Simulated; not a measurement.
# V_F (−1) in a 64-atom cell of KAsF6 (R-3)

How does the lattice of KAsF6 (R-3) respond to V_F at charge −1, and which states lie at the filling edge? The model is a cell of 64 host atoms with 1 F taken out.

Method: plane-wave PAW DFT, PBEsol; relaxation and single points of a defect supercell at fixed charge in a uniform background.

### 1. The starting structure

The cell holds 63 atoms: 8 K, 8 As and 47 F. Its edges and angles: a = 9.871 Å, b = 9.871 Å, c = 9.871 Å, α = 98.2°, β = 98.2°, γ = 98.2°. It derives from KAsF6 (space group R-3). Nearest the centre at fractional (0.388, 0.361, 0.538): As57 at 1.75 Å, F36 at 2.46 Å, F22 at 2.46 Å, F42 at 2.50 Å, F31 at 2.50 Å, K9 at 2.91 Å, F15 at 2.93 Å, F11 at 2.93 Å. The cell carries charge −1.

Coordinates:

```xyz
63
Lattice="7.4595 4.3068 4.8216 -7.4595 4.3068 4.8216 0.0000 -8.6135 4.8216" Properties=species:S:1:pos:R:3 pbc="T T T"
K     0.0000    0.0000    3.6162
As    0.0000    0.0000    0.0000
F    -2.4125    1.6239    3.4377
F    -0.2001   -2.9012    3.4377
F    -2.6126   -1.2774    3.7947
F     0.2001    2.9012    3.7947
F     2.4125   -1.6239    3.7947
F     2.6126    1.2774    3.4377
K     0.0000   -4.3068    6.0271
As    0.0000   -4.3068    2.4108
F    -2.4125   -2.6829    5.8485
F    -0.2001   -7.2080    5.8485
F    -2.6126   -5.5841    6.2056
F     2.4125   -5.9306    6.2056
F     2.6126   -3.0294    5.8485
K    -3.7298    2.1534    6.0271
As   -3.7298    2.1534    2.4108
F    -6.1423    3.7773    5.8485
F    -3.9298   -0.7478    5.8485
F    -6.3423    0.8760    6.2056
F    -3.5297    5.0546    6.2056
F    -1.3173    0.5295    6.2056
F    -1.1172    3.4307    5.8485
K    -3.7298   -2.1534    8.4379
As   -3.7298   -2.1534    4.8216
F    -6.1423   -0.5295    8.2594
F    -3.9298   -5.0546    8.2594
F    -6.3423   -3.4307    8.6164
F    -3.5297    0.7478    8.6164
F    -1.3173   -3.7773    8.6164
F    -1.1172   -0.8760    8.2594
K     3.7298    2.1534    6.0271
As    3.7298    2.1534    2.4108
F     1.3173    3.7773    5.8485
F     3.5297   -0.7478    5.8485
F     1.1172    0.8760    6.2056
F     3.9298    5.0546    6.2056
F     6.1423    0.5295    6.2056
F     6.3423    3.4307    5.8485
K     3.7298   -2.1534    8.4379
As    3.7298   -2.1534    4.8216
F     1.3173   -0.5295    8.2594
F     3.5297   -5.0546    8.2594
F     1.1172   -3.4307    8.6164
F     3.9298    0.7478    8.6164
F     6.1423   -3.7773    8.6164
F     6.3423   -0.8760    8.2594
K     0.0000    4.3068    8.4379
As    0.0000    4.3068    4.8216
F    -2.4125    5.9306    8.2594
F    -0.2001    1.4055    8.2594
F    -2.6126    3.0294    8.6164
F     0.2001    7.2080    8.6164
F     2.4125    2.6829    8.6164
F     2.6126    5.5841    8.2594
K     0.0000    0.0000   10.8487
As    0.0000    0.0000    7.2325
F    -2.4125    1.6239   10.6702
F    -0.2001   -2.9012   10.6702
F    -2.6126   -1.2774   11.0272
F     0.2001    2.9012   11.0272
F     2.4125   -1.6239   11.0272
F     2.6126    1.2774   10.6702
```

Known beforehand: the electronic dielectric constant, (1.98, 1.98, 2.03), and the static one, (8.00, 8.00, 5.61), from a response run on this crystal (DFPT, PBEsol) at that run's own cell.

The cell's shortest repeat is 9.9 Å.

### 2. Relaxing the atoms, PBEsol

Each atom starts 0.05 Å or so off its site in a random direction. Forces are taken at one point at (¼, ¼, ¼). The cell holds 1 electron more than the neutral one, with a uniform background that keeps it neutral on the whole.

File qm1.relax/input.yaml:

```yaml
crystal:
  lattice:
    - [3.72977323, 2.15338558, 2.41082324]
    - [-3.72977323, 2.15338558, 2.41082324]
    - [0.0, -4.30677116, 2.41082324]
  atoms:
    - { symbol: K, position: [0.5, 0.5, 0.5] }
    - { symbol: As, position: [0.0, 0.0, 0.0] }
    - { symbol: F, position: [0.27758829, 0.92441315, 0.22395147] }
    - { symbol: F, position: [0.22395147, 0.27758829, 0.92441315] }
    - { symbol: F, position: [0.07558685, 0.77604853, 0.72241171] }
    - { symbol: F, position: [0.77604853, 0.72241171, 0.07558685] }
    - { symbol: F, position: [0.72241171, 0.07558685, 0.77604853] }
    - { symbol: F, position: [0.92441315, 0.22395147, 0.27758829] }
  supercell: [2, 2, 2]
  defects: [{ vacancy: 13 }]
total_charge: -1
basis:
  ecutwfc: 420
  xc_grid: 2
hamiltonian:
  xc: pbesol
kpoints:
  mp_grid: { grid: [1, 1, 1], shift: [0.25, 0.25, 0.25] }
scf:
  occupations: { method: fixed }
  max_iter: 60
output:
  forces: true
  charged_corrections: { epsilon: [1.98, 1.98, 2.03], static_epsilon: [8.0, 8.0, 5.61] }
relax:
  f_tol: 0.02
  max_steps: 80
  random_displacement: { amplitude: 0.05, seed: 297 }
checkpoint:
  write: "../qm1.relax.run"
  compress: false
  write_wavefunctions: true
  write_every: 100000
```

The run is started by

```console
$ dft run input.yaml --threads 4 --pin off --max-ram 7536MiB --backend cpu --events-out ev --progress --plain --runs-dir out
```

Numbers of over 12 decimals in the logs are rounded to 6 here.

Log:

```text
[... repeated set-up lines and file paths are left out, and long positions are rounded to six places ...]
Engine: dft, aarch64-unknown-linux-gnu
Pseudopotentials: kind: paw
Pseudopotential: K, paw, valence charge 9, recommended cutoff 420 eV (normal), K.paw
Pseudopotential: As, paw, valence charge 15, recommended cutoff 420 eV (normal), As.paw
Pseudopotential: F, paw, valence charge 7, recommended cutoff 420 eV (normal), F.paw
Functional definition: PBEsol
  exchange = pbesol_x
  correlation = pbesol_c
Crystal: 63 atoms, lattice volume = 929.417 Å³
Basis set: ecut = 420 eV, 18215 PW (Γ), exchange–correlation on 144×144×144 points (8 copies of the dense FFT grid, shifted against one another)
Bands: 324, of which v1, the nominal top of the filled ones, is band 261 counted from 1 (260 counted from 0)
Symmetry: 1 space group operations
k-points: 1
Non-local potential: K, projectors of the file, l = 0: 3, l = 1: 2, l = 2: 2
Non-local potential: As, projectors of the file, l = 0: 2, l = 1: 2, l = 2: 3, l = 3: 1
Non-local potential: F, projectors of the file, l = 0: 2, l = 1: 2, l = 2: 1
PAW form: soft (Blöchl's): semilocal exchange-correlation on the pseudo side does not see the compensation charge
PAW frozen core: K, regenerated for the run's functional, and the local potential with it (the file was generated under x = pbe(κ = 0.804, μ = 0.219515), c = pbe(β = 0.066725))
PAW frozen core: As, regenerated for the run's functional, and the local potential with it (the file was generated under x = pbe(κ = 0.804, μ = 0.219515), c = pbe(β = 0.066725))
PAW frozen core: F, regenerated for the run's functional, and the local potential with it (the file was generated under x = pbe(κ = 0.804, μ = 0.219515), c = pbe(β = 0.066725))
PAW one-centre angular grid: K, 110 points (default); XC on 64 Gauss nodes
PAW one-centre angular grid: As, 590 points (default); XC on 64 Gauss nodes
PAW one-centre angular grid: F, 110 points (default); XC on 64 Gauss nodes
Initial density: superposition of atomic densities (neutral atoms scaled as one to the charged cell's electrons: chi_scale 0, normalization atom), corrected by the library's trained network
Initial wavefunctions: pseudopotential atomic-orbital guess
Functional: x = pbesol(κ = 0.804, μ = 0.123457), c = pbesol(β = 0.046)
SCF iter   1: F=—  HF=-88270.969007 eV  |F-HF|=—  |Δ(HF+E_count)|=         —  Δρ=2.20e-2  dr2=6.20e0  ethr=1.77e-3  ⟨swp⟩=4.0  Hψ=1193  notcnv=0  defer=58
preconditioner: auto → Resta (q_TF=auto, 2.478 Å⁻¹)  ε∞=2.9  [insulator: Δε(μ)=2.791 eV  Ē_g=18.557 eV  n_scr=230 (ndim 8)  ℏωp=25.6 eV  f_vac=0.216  ε∞_Penn≈2.9]
SCF iter   2: F=—  HF=-88268.965630 eV  |F-HF|=—  |Δ(HF+E_count)|=    2.00e0  Δρ=7.50e-3  dr2=1.40e0  ethr=1.19e-3  ⟨swp⟩=2.0  Hψ=576  notcnv=0  defer=59
SCF iter   3: F=—  HF=-88268.617169 eV  |F-HF|=—  |Δ(HF+E_count)|=   3.48e-1  Δρ=1.37e-2  dr2=3.19e0  ethr=2.69e-4  ⟨swp⟩=3.0  Hψ=577  notcnv=0  defer=61  recentre
SCF iter   4: F=—  HF=-88268.764298 eV  |F-HF|=—  |Δ(HF+E_count)|=   1.47e-1  Δρ=6.21e-3  dr2=9.92e-1  ethr=2.69e-4  ⟨swp⟩=2.0  Hψ=485  notcnv=0  defer=61
SCF iter   5: F=—  HF=-88268.554184 eV  |F-HF|=—  |Δ(HF+E_count)|=   2.10e-1  Δρ=3.69e-3  dr2=3.54e-1  ethr=1.90e-4  ⟨swp⟩=2.0  Hψ=349  notcnv=0  defer=56
SCF iter   6: F=—  HF=-88268.495806 eV  |F-HF|=—  |Δ(HF+E_count)|=   5.84e-2  Δρ=1.39e-3  dr2=3.44e-2  ethr=6.78e-5  ⟨swp⟩=2.0  Hψ=278  notcnv=0  defer=59
SCF iter   7: F=—  HF=-88268.527100 eV  |F-HF|=—  |Δ(HF+E_count)|=   3.13e-2  Δρ=3.24e-3  dr2=2.45e-1  ethr=6.60e-6  ⟨swp⟩=3.0  Hψ=578  notcnv=0  defer=61
SCF iter   8: F=—  HF=-88268.489303 eV  |F-HF|=—  |Δ(HF+E_count)|=   3.78e-2  Δρ=2.80e-4  dr2=9.96e-4  ethr=6.60e-6  ⟨swp⟩=2.0  Hψ=496  notcnv=0  defer=61
SCF iter   9: F=—  HF=-88268.489827 eV  |F-HF|=—  |Δ(HF+E_count)|=   5.24e-4  Δρ=1.96e-4  dr2=3.27e-4  ethr=1.91e-7  ⟨swp⟩=2.0  Hψ=583  notcnv=0  defer=56
SCF iter  10: F=—  HF=-88268.489821 eV  |F-HF|=—  |Δ(HF+E_count)|=   5.38e-6  Δρ=7.68e-5  dr2=6.31e-5  ethr=6.27e-8  ⟨swp⟩=2.0  Hψ=475  notcnv=0  defer=56
SCF iter  11: F=-88268.489816 eV  HF=-88268.489821 eV  |F-HF|=4.70e-6  |Δ(HF+E_count)|=   4.19e-7  Δρ=2.69e-5  dr2=1.00e-5  ethr=1.92e-9  ⟨swp⟩=3.0  Hψ=1092  notcnv=0
SCF 1 converged in 11 iterations: F = -88268.489816 eV  dr2 = 1.00e-5
  greatest PAW one-centre occupation: 1.000 electrons in one spin orbital (limit 2), on the As atom at site 32 (counted from 0), in its partial waves of l = 2
relax step   1: F+E_penalty+E_count = -88268.48981628 eV  Δ(F+E_penalty+E_count) = +0.000e0 eV  max|allowed force component| = 3.027e0 eV/Å  Δτ_max = 0.0000 Å  (11 SCF iters, dr2 threshold 1.00e-5 eV, accepted)
[... the SCF cycles and remarks between the steps are left out from here to the last step ...]
relax step   2: F+E_penalty+E_count = -88270.35378158 eV  Δ(F+E_penalty+E_count) = -1.864e0 eV  max|allowed force component| = 1.919e0 eV/Å  Δτ_max = 0.1950 Å  (7 SCF iters, dr2 threshold 1.00e-4 eV, accepted)
relax step   3: F+E_penalty+E_count = -88271.06613756 eV  Δ(F+E_penalty+E_count) = -7.124e-1 eV  max|allowed force component| = 2.413e0 eV/Å  Δτ_max = 0.1938 Å  (7 SCF iters, dr2 threshold 1.00e-4 eV, accepted)
relax step   4: F+E_penalty+E_count = -88271.44321375 eV  Δ(F+E_penalty+E_count) = -3.771e-1 eV  max|allowed force component| = 3.831e-1 eV/Å  Δτ_max = 0.1934 Å  (7 SCF iters, dr2 threshold 1.00e-4 eV, accepted)
relax step   5: F+E_penalty+E_count = -88271.48046815 eV  Δ(F+E_penalty+E_count) = -3.725e-2 eV  max|allowed force component| = 1.436e-1 eV/Å  Δτ_max = 0.0762 Å  (7 SCF iters, dr2 threshold 9.17e-6 eV, accepted)
relax step   6: F+E_penalty+E_count = -88271.49534880 eV  Δ(F+E_penalty+E_count) = -1.488e-2 eV  max|allowed force component| = 6.743e-2 eV/Å  Δτ_max = 0.0562 Å  (7 SCF iters, dr2 threshold 1.29e-6 eV, accepted)
relax step   7: F+E_penalty+E_count = -88271.50085374 eV  Δ(F+E_penalty+E_count) = -5.505e-3 eV  max|allowed force component| = 5.969e-2 eV/Å  Δτ_max = 0.0407 Å  (7 SCF iters, dr2 threshold 6.39e-7 eV, accepted)
relax step   8: F+E_penalty+E_count = -88271.50317508 eV  Δ(F+E_penalty+E_count) = -2.321e-3 eV  max|allowed force component| = 5.925e-2 eV/Å  Δτ_max = 0.0329 Å  (7 SCF iters, dr2 threshold 7.85e-7 eV, accepted)
relax step   9: F+E_penalty+E_count = -88271.50427585 eV  Δ(F+E_penalty+E_count) = -1.101e-3 eV  max|allowed force component| = 3.586e-2 eV/Å  Δτ_max = 0.0356 Å  (6 SCF iters, dr2 threshold 2.75e-6 eV, accepted)
relax step  10: F+E_penalty+E_count = -88271.50469015 eV  Δ(F+E_penalty+E_count) = -4.143e-4 eV  max|allowed force component| = 2.043e-2 eV/Å  Δτ_max = 0.0098 Å  (6 SCF iters, dr2 threshold 4.71e-7 eV, accepted)
SCF iter   1: F=—  HF=-88271.504301 eV  |F-HF|=—  |Δ(HF+E_count)|=         —  Δρ=8.34e-4  dr2=1.37e-3  ethr=3.61e-6  ⟨swp⟩=4.0  Hψ=658  notcnv=0  defer=61
SCF iter   2: F=—  HF=-88271.504061 eV  |F-HF|=—  |Δ(HF+E_count)|=   2.40e-4  Δρ=3.91e-4  dr2=2.65e-4  ethr=2.62e-7  ⟨swp⟩=2.0  Hψ=607  notcnv=0  defer=56
SCF iter   3: F=—  HF=-88271.504035 eV  |F-HF|=—  |Δ(HF+E_count)|=   2.67e-5  Δρ=6.39e-5  dr2=1.73e-5  ethr=5.07e-8  ⟨swp⟩=2.0  Hψ=527  notcnv=0  defer=56
SCF iter   4: F=—  HF=-88271.504816 eV  |F-HF|=—  |Δ(HF+E_count)|=   7.81e-4  Δρ=2.36e-5  dr2=2.66e-6  ethr=3.31e-9  ⟨swp⟩=2.0  Hψ=480  notcnv=0  defer=56
SCF iter   5: F=—  HF=-88271.504816 eV  |F-HF|=—  |Δ(HF+E_count)|=   1.60e-7  Δρ=6.56e-6  dr2=2.70e-7  ethr=5.09e-10  ⟨swp⟩=2.0  Hψ=439  notcnv=0  defer=56
SCF iter   6: F=-88271.504816 eV  HF=-88271.504816 eV  |F-HF|=3.33e-8  |Δ(HF+E_count)|=   8.19e-8  Δρ=3.15e-6  dr2=6.57e-8  ethr=1.92e-11  ⟨swp⟩=4.0  Hψ=901  notcnv=0
SCF 11 converged in 6 iterations: F = -88271.504816 eV  dr2 = 6.57e-8
relax step  11: F+E_penalty+E_count = -88271.50481609 eV  Δ(F+E_penalty+E_count) = -1.259e-4 eV  max|allowed force component| = 5.346e-3 eV/Å  Δτ_max = 0.0072 Å  (6 SCF iters, accepted)
NSCF: frozen V_eff on 1 k-points
the band table was solved once a step of the walk had ended and its energy, with any forces and stress, was formed, with the checks that follow a solve (1333 applications of the Hamiltonian). They found nothing against the state; [...]
SCF converged after 6 iterations
Free energy (F): -88271.504816 eV
Harris-Foulkes:  -88271.504816 eV  (|F-HF|=3.33e-8)
Internal energy: -88271.504816 eV  (E = F + TS)
E sigma→0 (E₀):  -88271.504816 eV
Fermi energy:    3.504412 eV
--- Per-component energies (eV) ---
  E_band       = -5933.669679
  E_kinetic    = 12550.231752
  E_local      = -58465.269253  (includes V_loc(G=0)·N_el)
  E_nonlocal   = -1707.480298
  E_hartree    = 24984.564732
  E_xc         = -5374.035440
  E_vxc        = -6687.727359  (∫ρ·V_xc dr)
  E_paw        = -29609.358633  (= ΣΔE_a)
  E_vpaw       = -1592.655425  (= ΣTr[D̂ρ^β])
  E_aug_tail   = 0.095392  (compensation charges beyond the density's cutoff)
  E_ewald      = -30660.842383
  E_core_change = 10.589315  (= ΣΔE_core)
  E_smearing   = -0.000000  (= −TS)
  E_closure    = -0.000000  (closes the sum)
  E_deformation_potential = -10.902392  (in the stress; not in F)
  Σ components = -88271.504816   (vs F -88271.504816, Δ=0.00e0)
--- Forces (eV/Å), atoms counted from 1 ---
  atom   1  K     -0.00025588    -0.00047350    -0.00164929
  atom   2  As    -0.00534772    -0.00119840    -0.00432446
  [... 1 atom left out ...]
  atom   4  F      0.00044972    -0.00008199     0.00067094
  [... 4 atoms left out ...]
  atom   9  K      0.00020747    -0.00032132    -0.00244248
  [... 1 atom left out ...]
  atom  11  F     -0.00191650     0.00274300    -0.00061582
  [... 3 atoms left out ...]
  atom  15  F      0.00097561     0.00143674    -0.00127047
  [... 6 atoms left out ...]
  atom  22  F     -0.00104291     0.00331923    -0.00148608
  [... 8 atoms left out ...]
  atom  31  F     -0.00401309    -0.00124675     0.00164142
  [... 4 atoms left out ...]
  atom  36  F     -0.00071545     0.00232587    -0.00025861
  [... 5 atoms left out ...]
  atom  42  F      0.00374406    -0.00088207     0.00092813
  [... 14 atoms left out ...]
  atom  57  As     0.00042871    -0.00110625     0.00302766
  [... 6 atoms left out ...]
  max |Σ_I F_I| component: 8.33e-5 eV/Å
--- Charged-cell corrections in eV (Makov–Payne, q = -1.000 e, ε = [8.000, 8.000, 5.610]) ---
  F (periodic)     = -88271.504816  (uncorrected; the corrections below are reported, never added to it)
  E_corr1          = +0.294588  (monopole, q²α_M/2ε̄L, of the cell on which ε is isotropic)
  F Makov-Payne    = -88271.210228  (F + E_corr1; no measured alignment; for a localised charge, not one spread in a band: unchecked)
  no potential alignment in this run, which stands beside a crystal: run the host's input off dft write-host-input, and read the two finished runs by dft place-levels (neither reads a slab, a wire or a sheet, whose cell leaves a vacuum)
--- Band table (eV) ---
  k-point 0: bands = ["-34.8902", "-34.8894", "-34.8507", "-34.8488", [... 316 left out ...] "13.1776", "13.2088", "13.2563", "13.2827"]
--- Relaxed structure (11 steps of the walk, 11 accepted, 0 SCFs on fresh bases) ---
  F+E_penalty+E_count = -88271.50481609 eV   max|allowed force component| = 5.346e-3 eV/Å
  atoms:
    - { symbol: K, position: [0.266353, 0.269243, 0.242823] }
    - { symbol: As, position: [-0.003598, -0.002465, 0.008250] }
    [... 1 atom left out ...]
    - { symbol: F, position: [0.110575, 0.135096, 0.474982] }
    [... 4 atoms left out ...]
    - { symbol: K, position: [0.236093, 0.239741, 0.762162] }
    [... 1 atom left out ...]
    - { symbol: F, position: [0.154609, 0.449918, 0.601765] }
    [... 3 atoms left out ...]
    - { symbol: F, position: [0.459665, 0.135282, 0.630656] }
    [... 6 atoms left out ...]
    - { symbol: F, position: [0.345530, 0.532138, 0.371056] }
    [... 8 atoms left out ...]
    - { symbol: F, position: [0.473091, 0.644308, 0.644580] }
    [... 4 atoms left out ...]
    - { symbol: F, position: [0.535373, 0.368411, 0.345089] }
    [... 5 atoms left out ...]
    - { symbol: F, position: [0.668958, 0.474686, 0.620634] }
    [... 14 atoms left out ...]
    - { symbol: As, position: [0.494165, 0.489832, 0.504250] }
    [... 6 atoms left out ...]
```

Run time: 2.4 min. Hardware: 4 threads of Arm Neoverse V2, shared host; peak memory 1.9 GiB; 9 min of CPU time.

Step by step:

```tsv
step	energy less that of the first step (eV)	largest force component (eV/Å)
1	0.0000	3.0266
2	-1.8640	1.9195
3	-2.5763	2.4128
4	-2.9534	0.3831
5	-2.9907	0.1436
6	-3.0055	0.0674
7	-3.0110	0.0597
8	-3.0134	0.0593
9	-3.0145	0.0359
10	-3.0149	0.0204
11	-3.0150	0.0053
```

The atoms that moved most (Å, from the sites as typed, ahead of the random displacement, the mean shift of all atoms taken out):

```tsv
atom	dx	dy	dz	length
F31	-0.159	0.134	0.240	0.317
F42	0.133	0.107	0.251	0.303
K40	-0.209	0.196	0.037	0.289
F29	-0.278	0.034	0.041	0.283
K24	0.228	0.146	0.020	0.271
K16	0.218	-0.137	0.015	0.258
F15	-0.192	0.157	0.064	0.256
K1	-0.021	0.213	0.141	0.256
```

The largest force component ends at 0.0053 eV/Å, within the tolerance of 0.02 eV/Å. The energy fell by 3.01 eV, counted from the randomly displaced start.

The atoms nearest to the centre after the run:

```tsv
atom	distance (Å)
As57	1.631
F22	2.555
F36	2.556
F15	2.676
F11	2.703
F42	2.798
F31	2.805
K1	2.948
```

(Continued in part 2 of 2.)

[Logs are printed without paths, hosts, clocks, repeated set-up lines and the standing remarks that a program may print on its own settings, such as how far it seeks lower states.]

[Hosts, paths, dates, database ids (printed as entryN), source tags and the programs' standing remarks are cut or masked in the printed files.]

[A defect's name tells the site on which it was built; relaxed atoms can leave that site.]

[For some hosts the program warned that the k-mesh of the response run may be too coarse for force constants and the static dielectric constant; such warnings are not shown here.]
